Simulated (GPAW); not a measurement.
An input for GPAW 26.7.0 (BaTiO3 (Pm-3m)):

```python
import json
import numpy as np
from gpaw.mpi import world
from gpaw.response.g0w0 import G0W0

gw = G0W0('full.gpw',
    filename='gw',
    kpts=[0, 9],
    bands=(18, 22),
    ecut=210,
    nbands=444,
    integrate_gamma='WS',
    ppa=True)
gw.calculate()
res = {mode: {k: v for k, v in r.items() if k != 'sigma_eskwn'}
       for mode, r in gw.all_results.items()}

if world.rank == 0:
    with open('result.json', 'w') as f:
        json.dump(res, f, default=lambda x: x.tolist())
```

```sh
mpirun -n 4 gpaw python run.py
```

The stored states that it reads are on a 4×4×4 mesh. It takes space group Pm-3m (No. 221, cubic). The conventional cell has a = 4.006 Å, b = 4.006 Å, c = 4.006 Å, α = 90.00°, β = 90.00°, γ = 90.00°. Ba has 12 O at 2.83 Å nearest. Nearest to Ti lie 6 O at 2.00 Å. O has 2 Ti at 2.00 Å and 4 Ba at 2.83 Å nearest. Farther neighbours and most contacts between anions are not listed.

Q: How long will it take on 4 MPI ranks of AMD EPYC 9R45, shared host, and how much memory?

It took 5.6 min; on shared hardware allow 2.8 min to 11 min. Peak host memory was 2.3 GiB.

The screening grows as filled bands × empty bands × pairs of k points, times the square of the screening basis for the matrix.

[Paths, hosts, dates, memory and timing lines, banners, echoed tables and standing remarks are left out of the program output.]

[Logs are printed without paths, hosts, clocks, repeated set-up lines and the standing remarks that a program may print on its own settings, such as how far it seeks lower states.]

[Runs of the session that timed out or met a known fault of the program may be left out.]

[Hosts, paths, dates, database ids (printed as entryN), source tags and the programs' standing remarks are cut or masked in the printed files.]
